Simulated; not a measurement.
# P-1 (COD entry) HgC4F6, size series (44 atoms): support functions against a reference

Aim: test how closely localised support functions follow the reference on P-1 (COD entry) HgC4F6, size series (44 atoms), and at what cost. A setting counts as converged where the r.m.s. difference of forces stays under 1 % of the r.m.s. force.

Calculated with an electronic-structure code; Kohn-Sham DFT, PBE, PAW (set soft_2, large core), plane waves.

Most raw output is cut from this account.

## Step 1: The starting structure

The cell holds 44 atoms: 4 Hg, 16 C and 24 F. Cell: a = 9.912 Å, b = 11.466 Å, c = 6.394 Å, α = 104.6°, β = 109.3°, γ = 107.2°. It derives from HgC4F6 (P-1, COD entry), repeated 2×2×1. P-1 (COD entry) HgC4F6 (cell 4.956, 5.733, 6.394, 104.6, 109.3, 107.2), 2 x 2 x 1 conventional cells; ideal positions.

Limits known from the start: The cell is under 6 Å thick along one periodic direction, so every atom has periodic images of itself close by, which move with it and show among its neighbours and in g(r). The levels lack spin–orbit coupling, which is large for the heavy elements here.

## Step 2: Plane-wave single point

The first run fixes the reference, at a cutoff of 420 eV.

Input file input.yaml:

```yaml
crystal:
  lattice:
    - [9.912, 0.0, 0.0]
    - [-3.38294, 10.95559, 0.0]
    - [-2.11542, -2.33664, 5.56312]
  atoms:
    - { symbol: Hg, position: [0.0, 0.0, 0.0] }
    - { symbol: C, position: [0.1055, 0.0655, 0.8091] }
    - { symbol: C, position: [0.3945, 0.4345, 0.1909] }
    - { symbol: C, position: [0.096, 0.162, 0.7372] }
    - { symbol: C, position: [0.404, 0.338, 0.2628] }
    - { symbol: F, position: [0.19405, 0.00635, 0.7443] }
    - { symbol: F, position: [0.30595, 0.49365, 0.2557] }
    - { symbol: F, position: [0.1653, 0.2052, 0.617] }
[... 32 atom lines left out ...]
    - { symbol: F, position: [0.6653, 0.7052, 0.617] }
    - { symbol: F, position: [0.8347, 0.7948, 0.383] }
    - { symbol: F, position: [0.514, 0.72935, 0.7829] }
    - { symbol: F, position: [0.986, 0.77065, 0.2171] }
kpoints:
  mp_grid: { grid: [2, 1, 3] }
hamiltonian:
  xc: pbe
  pseudopotentials: { kind: paw, core: large }
scf:
  occupations: { method: fermi_dirac, width: 0.025 }
output:
  forces: true
  stress: true
  populations: true
  dos:
    method: { smearing: { sigma: 0.15 } }
    de: 0.1
    projected: { site_lists: { C: [C], F: [F], Hg: [Hg] } }
  eigenvalues: true
  write_density: true
  write_potential: true
  volumetric_format: npy
  elf: true
```

Launch:

```console
$ dft run input.yaml --threads 4 --pin off --max-ram 8192MiB --backend cpu --events-out ev --progress --plain --runs-dir out
```

Elapsed: 26 s, on 4 threads of Arm Neoverse V1, shared host; peak memory 2.3 GiB.

The program notes that potentials were chosen by core size.

Numbers from this run:

```
free energy                                      : -67418.9995 eV
free energy per atom                             : -1532.2500 eV/atom
SCF cycles                                       : 11
pressure                                         : 8.07 GPa
r.m.s. force component                           : 0.6009 eV/Å
longest force                                    : 2.122 eV/Å
Fermi energy                                     : 4.914 eV
gap (highest filled to lowest empty level) : 3.613 eV
spilling of the projection                       : 0.008466
```

The r.m.s. force component of 0.60 eV/Å and the pressure of 8.1 GPa set the scale for the differences below.

## Step 3: Support functions low

The cell is solved in localised support functions. The level low gives here a grid of 60×72×36 points and a radius of 3.69 Å.

This step: Kohn-Sham DFT, PBE, PAW (set soft_2, large core), localised support functions (low).

input.yaml, the sections that differ from step 2:

```yaml
scf:
  occupations: { method: fermi_dirac, width: 0.025 }
  eigensolver: { kind: { support_functions: { accuracy: low } } }
  max_iter: 150
output:
  forces: true
  eigenvalues: true
# crystal, kpoints, hamiltonian: as in step 2
```

Elapsed: 2.2 min, on 4 threads; peak memory 2.5 GiB; 8.2 min of CPU time.

The program notes that the band table was not solved further than the SCF left it and it switched symmetry off.

Keys that differ from the reference: support_functions.accuracy = "low" and scf.max_iter = 150.

Forces differ from the reference by 4.6 meV/Å r.m.s., 0.76 % of their size, within a tolerance of 1 %; the energy by -7.2 meV/atom. It took 2.2 min and 11 cycles; the reference's time can't be set against it, since the two runs asked for unlike analyses.

## Step 4: Support functions medium

The level medium is asked for. Here it resolves to the same grid and radius as in the run with support functions low, so the basis is not new. Besides, the program derives a nominal cutoff of 631 eV for this run, against the reference's 420.

This step: Kohn-Sham DFT, PBE, PAW (set soft_2, large core), localised support functions (medium).

input.yaml, as its differences from that of step 3:

```diff
@@ -14,3 +14,3 @@
   occupations: { method: fermi_dirac, width: 0.025 }
-  eigensolver: { kind: { support_functions: { accuracy: low } } }
+  eigensolver: { kind: { support_functions: { accuracy: medium } } }
   max_iter: 150
```

Wall time 2.3 min (4 threads); peak memory 2.6 GiB.

Keys that differ from the reference: support_functions.accuracy = "medium" and scf.max_iter = 150.

Forces differ from the reference by 4.6 meV/Å r.m.s., 0.77 % of their size, within a tolerance of 1 %; the energy by -7.2 meV/atom. It took 2.3 min and 12 cycles; the reference's time can't be set against it, since the two runs asked for unlike analyses.

## Step 5: Support functions medium, radius 3.14 Å

The radius confines each support function; a larger one gives more freedom and more work per atom.

input.yaml, the sections that differ from step 4:

```yaml
scf:
  occupations: { method: fermi_dirac, width: 0.025 }
  eigensolver: { kind: { support_functions: { accuracy: medium, radius: 3.14 } } }
  max_iter: 150
# crystal, kpoints, hamiltonian, output: as in step 4
```

Elapsed: 5 s, on 4 threads; peak memory 0.29 GiB.

The program refuses radii under 3.51 Å for these atoms at this level.

## Step 6: With basis.ecutwfc = "300 eV" and hamiltonian.xc = "r2scan"

The meta-GGA r2SCAN uses the kinetic energy density as well as the density and its gradient. Changed here: basis.ecutwfc = "300 eV" and hamiltonian.xc = "r2scan".

This step: Kohn-Sham DFT, r2SCAN, PAW (set soft_2, large core), plane waves.

input.yaml, the sections that differ from step 5:

```yaml
hamiltonian:
  xc: r2scan
  pseudopotentials: { kind: paw, core: large }
scf:
  occupations: { method: fermi_dirac, width: 0.025 }
output:
  forces: true
  stress: true
  populations: true
  dos:
    method: { smearing: { sigma: 0.08 } }
    de: 0.1
    projected: { site_lists: { C: [C], F: [F], Hg: [Hg] } }
  eigenvalues: true
basis:
  ecutwfc: "300 eV"
# crystal, kpoints: as in step 5
```

The job ended after 20 s (4 threads; peak memory 2 GiB; 78 s of CPU time).

The program notes that the cutoff lies under the one recommended for these potentials.

Forces differ from the reference by 100 meV/Å r.m.s., 17 % of their size; the pressure by -2.6 GPa and the gap by +0.37 eV. The model changes along with numerical settings, so these numbers mix the two.

## Step 7: What each setting buys

Each row is set against the plane-wave reference (Kohn-Sham DFT, PBE, PAW (set soft_2, large core), plane waves; r.m.s. force component 0.601 eV/Å). Energies are set beside the reference only for runs with its functional, potentials and electron count. Times are for 4 threads of Arm Neoverse V1, shared host. The reference's time includes the DOS, ELF, the stress and grids, which some other runs skip.

```
                                                   run  Δ force, r.m.s. (meV/Å)  share of r.m.s. force (%)  Δ energy (meV/atom)  Δ pressure (GPa)  Δ gap (eV)  cycles     time  host memory (GiB)
                                             reference                        -                          -                    -                 -           -      11     26 s                2.3
                                 support functions low                     4.59                      0.764                -7.24                 -      1.0e-4      11  2.2 min                2.5
                              support functions medium                     4.65                      0.773                -7.24                 -           0      12  2.3 min                2.6
basis.ecutwfc = "300 eV" and hamiltonian.xc = "r2scan"                      100                       16.7                    -             -2.57       0.367      11     20 s                2.0
```

## Step 8: The reference in detail

With the settings judged, the reference run is read for its physics.

Length of the force by element:

```
element  coordination  atoms  mean length of the force (eV/Å)  spread  least   most
      C           all     16                            0.620   0.278  0.342  0.897
      F           all     24                             1.05   0.759  0.476   2.12
     Hg           all      4                                0       0      0      0
```

Löwdin charges by element (they lack the spilled electrons, 0.054 e an atom on average):

```
element  coordination  atoms  mean charge (e)  spread   least    most
      C           all     16            0.183   0.402  -0.219   0.585
      F           all     24           -0.210  0.0285  -0.246  -0.176
     Hg           all      4             1.12       0    1.12    1.12
```

States in the cell by windows of 1 eV, zero at the Fermi level; the larger projections on atomic orbitals stand beside the total:

```
from (eV)  to (eV)  total   F p  C p  Hg d
      -10       -9   22.5  13.8  5.8   2.3
       -9       -8   14.1   4.6  1.2   8.1
       -8       -7   71.8  44.7  3.6  21.9
       -7       -6   26.1  22.6  0.6   2.3
       -6       -5    0.1   0.1  0.0   0.0
       -5       -4    8.2   2.1  1.3   1.1
       -4       -3    7.8   2.7  3.6   0.0
       -3       -2   13.1   4.3  8.3   0.2
       -2       -1    2.9   0.8  1.9   0.1
       -1        1    0.0   0.0  0.0   0.0
        1        2    2.2   0.2  1.1   0.0
        2        3   10.9   1.2  5.6   0.0
        3        4   12.9   1.5  8.1   0.2
        4        5   15.5   1.9  5.7   0.4
```

Between -26 and -10 eV lie 66 more states.

The stored curve holds about 232 of the 280 electrons; the rest, give or take the few that broadening carries across the Fermi level, lie in deeper levels below its range.

The levels nearest the highest filled one (over half full), pooled over k-points and spins:

```
level less the highest filled one (eV)  occupation
                                -0.165           2
                                -0.152           2
                                -0.143           2
                                -0.131           2
                               -0.0028           2
                                     0           2
                                  3.61           0
                                  3.67           0
                                  3.83           0
                                  3.84           0
                                  3.87           0
                                  3.90           0
```

Valence density in the ab plane at fractional z = 0.191, with atoms of C and F within 0.2 Å of it. It is the smooth field of the valence electrons, not physical close to the nuclei.

Ten steps, logarithmic in the rise over the least value, from '_' (0 e/Å³) to '@' (10 e/Å³), each cell a mean:
```
--::....__::++##%%##++++++==--::....__::++##%%##++++++==
::..______..==++++++****++==::..______..==++++++****++==
..__________..::--==****++--..__________..::--==****++--
--::..________..::==****====--::..________..::==****====
%%++::________..--==++++**##%%++::________..--==++++**##
@@++::________..::----++%%@@@@++::________..::----++%%@@
++--__________......::==**##++--__________......::==**##
..____________________..::::..____________________..::::
__......______________________......____________________
..::::::..________________....::::::..________________..
------::..__..::----::....::------::..__..::----::....::
------::....--**##**==------------::....--**##**==------
--::....__::++##%%##++++++==--::....__::++##%%##++++++==
::..______..==++++++****++==::..______..==++++++****++==
..__________..::--==****++--..__________..::--==****++--
--::..________..::==****====--::..________..::==****====
%%++::________..--==++++**##%%++::________..--==++++**##
@@++::________..::----++%%@@@@++::________..::----++%%@@
++--__________......::==**##++--__________......::==**##
..____________________..::::..____________________..::::
__......______________________......____________________
..::::::..________________....::::::..________________..
------::..__..::----::....::------::..__..::----::....::
------::....--**##**==------------::....--**##**==------
```
Columns run along a (9.9 Å), rows up along b (11.5 Å). Atoms in or near the plane, at fractional coordinates: C at (0.39, 0.43), F at (0.49, 0.27), C at (0.39, 0.93), F at (0.49, 0.77), C at (0.89, 0.43), F at (0.99, 0.27), C at (0.89, 0.93), F at (0.99, 0.77).

Electrostatic potential energy in the ab plane at fractional z = 0.191, with atoms of C and F within 0.2 Å of it. With pseudopotentials it is smooth inside the atoms' cores, unlike the true potential.

Ten even steps from '0' (-44 eV) to '9' (9 eV), each cell a mean:
```
8999997213312789999972133127
9999999664001799999996640017
9999999986226899999999862268
8999999997315889999999973158
3799999985124237999999851242
1699999987761016999999877610
6999999999984369999999999843
9999999999999999999999999999
9999999999999999999999999999
9888999999999998889999999999
8888999999999988889999999999
8889999635888888899996358888
8999997213312789999972133127
9999999664001799999996640017
9999999986226899999999862268
8999999997315889999999973158
3799999985124237999999851242
1699999987761016999999877610
6999999999984369999999999843
9999999999999999999999999999
9999999999999999999999999999
9888999999999998889999999999
8888999999999988889999999999
8889999635888888899996358888
```
Columns run along a (9.9 Å; values clipped at the 3rd and 97th percentile), rows up along b (11.5 Å). Atoms in or near the plane, at fractional coordinates: C at (0.39, 0.43), F at (0.49, 0.27), C at (0.39, 0.93), F at (0.49, 0.77), C at (0.89, 0.43), F at (0.99, 0.27), C at (0.89, 0.93), F at (0.99, 0.77).

Mean Löwdin charges: C +0.18, F -0.21, Hg +1.12 e (they miss 0.85 % of the electrons, so they add up to more than the cell's charge). The largest share in the top eV of filled states is C p (65 % of the projected weight), and in the lowest eV of empty states C p (76 % of the projected weight).

## Step 9: Distances and neighbours

These statistics describe the geometry on which the runs were made.

Density 3.99 g/cm³, 13.73 Å³ an atom.

Pair distribution functions g(r), in bins of 0.2 Å:

```
r (Å)  total   F-F   F-C  F-Hg   C-C  C-Hg  Hg-Hg
 1.20   1.22  0.00  3.08  0.00  0.00  0.00   0.00
 1.40   3.31  0.00  5.50  0.00  8.55  0.00   0.00
 1.60   0.00  0.00  0.00  0.00  0.00  0.00   0.00
 1.80   0.00  0.00  0.00  0.00  0.00  0.00   0.00
 2.00   0.51  0.00  0.00  0.00  0.00  7.70   0.00
 2.20   0.82  1.48  0.97  0.00  0.00  0.00   0.00
 2.40   0.73  0.00  1.85  0.00  0.00  0.00   0.00
 2.60   0.28  0.94  0.00  0.00  0.00  0.00   0.00
 2.80   0.26  0.87  0.00  0.00  0.00  0.00   0.00
 3.00   1.11  0.73  0.53  4.61  0.00  3.40   0.00
 3.20   1.91  3.55  0.48  3.92  2.10  0.00   0.00
 3.40   1.30  1.21  1.72  0.00  1.94  0.00   0.00
 3.60   1.38  1.29  1.52  3.23  0.57  0.00   0.00
 3.80   1.57  0.92  3.12  0.00  0.50  0.00   0.00
 4.00   0.81  0.62  0.95  0.00  0.94  1.85   0.00
 4.20   0.61  0.00  0.55  1.15  0.41  3.41   0.00
 4.40   0.87  0.86  0.76  2.04  0.00  1.60   0.00
 4.60   0.61  0.31  0.71  0.92  1.08  0.00   0.00
 4.80   1.03  0.60  1.07  0.00  1.26  3.88   0.00
 5.00   1.39  1.87  0.81  2.40  1.81  0.00   4.86
 5.20   0.55  1.11  0.19  0.75  0.56  0.00   0.00
 5.40   0.79  0.92  0.87  0.00  0.79  1.06   0.00
 5.60   0.83  1.18  0.63  0.00  1.22  0.96   0.00
 5.80   1.43  1.59  1.05  1.80  2.46  0.00   3.67
 6.00   0.78  0.75  0.84  1.11  0.84  0.00   0.00
 6.20   0.93  0.43  1.70  0.00  0.59  0.79   0.00
 6.40   1.90  1.71  1.84  1.47  2.93  0.74   8.77
 6.60   1.34  1.45  1.38  1.39  0.85  1.38   2.69
```

Bonds by pair of elements; cutoffs follow the first minimum of g(r), held within bounds set by covalent radii, and pairs that aren't listed don't count as bonded:

```
pair A-B  cutoff (Å)  bonds  mean length (Å)  spread (Å)  shortest (Å)  B about A  A about B
     F-C        1.62     24             1.32       0.032          1.28          1        1.5
     C-C        1.73      8             1.32           0          1.32          1          1
    C-Hg        2.33      8             2.00           0          2.00        0.5          2
```

How many atoms have how many bonded neighbours:

```
element  mean   1  2   3
      C     3   0  0  16
      F     1  24  0   0
     Hg     2   0  4   0
```

By these cutoffs all C atoms have 3, all F atoms have 1 and all Hg atoms have 2 bonded neighbours.

Local excerpt of 11 atoms (numbers count through the whole input) about Hg34, one of the 4 Hg atoms; x, y, z are measured from there.

```
atom      x      y      z  distance (Å)  bonds  Löwdin charge (e)     Fx     Fy  Fz (eV/Å)
Hg34   0.00   0.00   0.00          0.00      2               1.12   0.00   0.00       0.00
 C35   1.23   1.16  -1.06          2.00      3              -0.22   0.18  -0.29       0.02
  C3  -1.23  -1.16   1.06          2.00      3              -0.22  -0.18   0.29      -0.02
 F39   2.44   0.67  -1.42          2.90      1              -0.25   0.50  -0.11      -0.22
  F7  -2.44  -0.67   1.42          2.90      1              -0.25  -0.50   0.11       0.22
  C5  -0.96  -2.39   1.46          2.96      3               0.58   0.76   0.08      -0.47
 C37   0.96   2.39  -1.46          2.96      3               0.58  -0.76  -0.08       0.47
 F17  -2.51   0.67  -1.42          2.96      1              -0.25   0.50  -0.11      -0.22
 F29   2.51  -0.67   1.42          2.96      1              -0.25  -0.50   0.11       0.22
 F22  -1.51   2.46   1.21          3.13      1              -0.21   0.46  -0.02      -0.13
 F32   1.51  -2.46  -1.21          3.13      1              -0.21  -0.46   0.02       0.13
```

The column of bonds counts only the pairs F-C within 1.62 Å, C-C within 1.73 Å, C-Hg within 2.33 Å; other neighbours, such as metal atoms beside each other in a compound, aren't counted, and periodic images can show an atom twice.

## Step 10: Results

| Item | Value |
| --- | --- |
| free energy per atom | -1532.2500 eV/atom |
| density | 3.987 g/cm³ |
| pressure | 8.07 GPa |
| r.m.s. force component | 0.6009 eV/Å |
| gap (highest filled to lowest empty level) | 3.613 eV |
| wall time of the 4 DFT runs | 5.2 min |

**Reading.** Against plane waves at 420 eV, the forces differ by 4.6 meV/Å (0.77 %) with support functions medium. At 44 atoms the fastest of the runs at a preset level, support functions low, takes roughly 5.0 times the time of plane waves (whose run also made extra analyses, so the like-for-like ratio is larger), in 11 SCF cycles against 11. Differences between support functions and plane waves include what basis error the plane-wave run still has.

Between filled and empty levels lie 3.61 eV on the run's k-points; the mesh holds the band edges only if they fold onto it, so the gap at this level can be narrower or closed. With the cutoffs above, all C atoms have 3, all F atoms have 1 and all Hg atoms have 2 bonded neighbours.

**Limits.** The geometry starts from published positions and isn't relaxed at this level: its force components are 0.60 eV/Å r.m.s. The pressure of 8.1 GPa says that the cell would expand at this level of theory.

[Logs are printed without paths, hosts, clocks, repeated set-up lines and the standing remarks that a program may print on its own settings, such as how far it seeks lower states.]

[Hosts, paths, dates, database ids (printed as entryN), source tags and the programs' standing remarks are cut or masked in the printed files.]
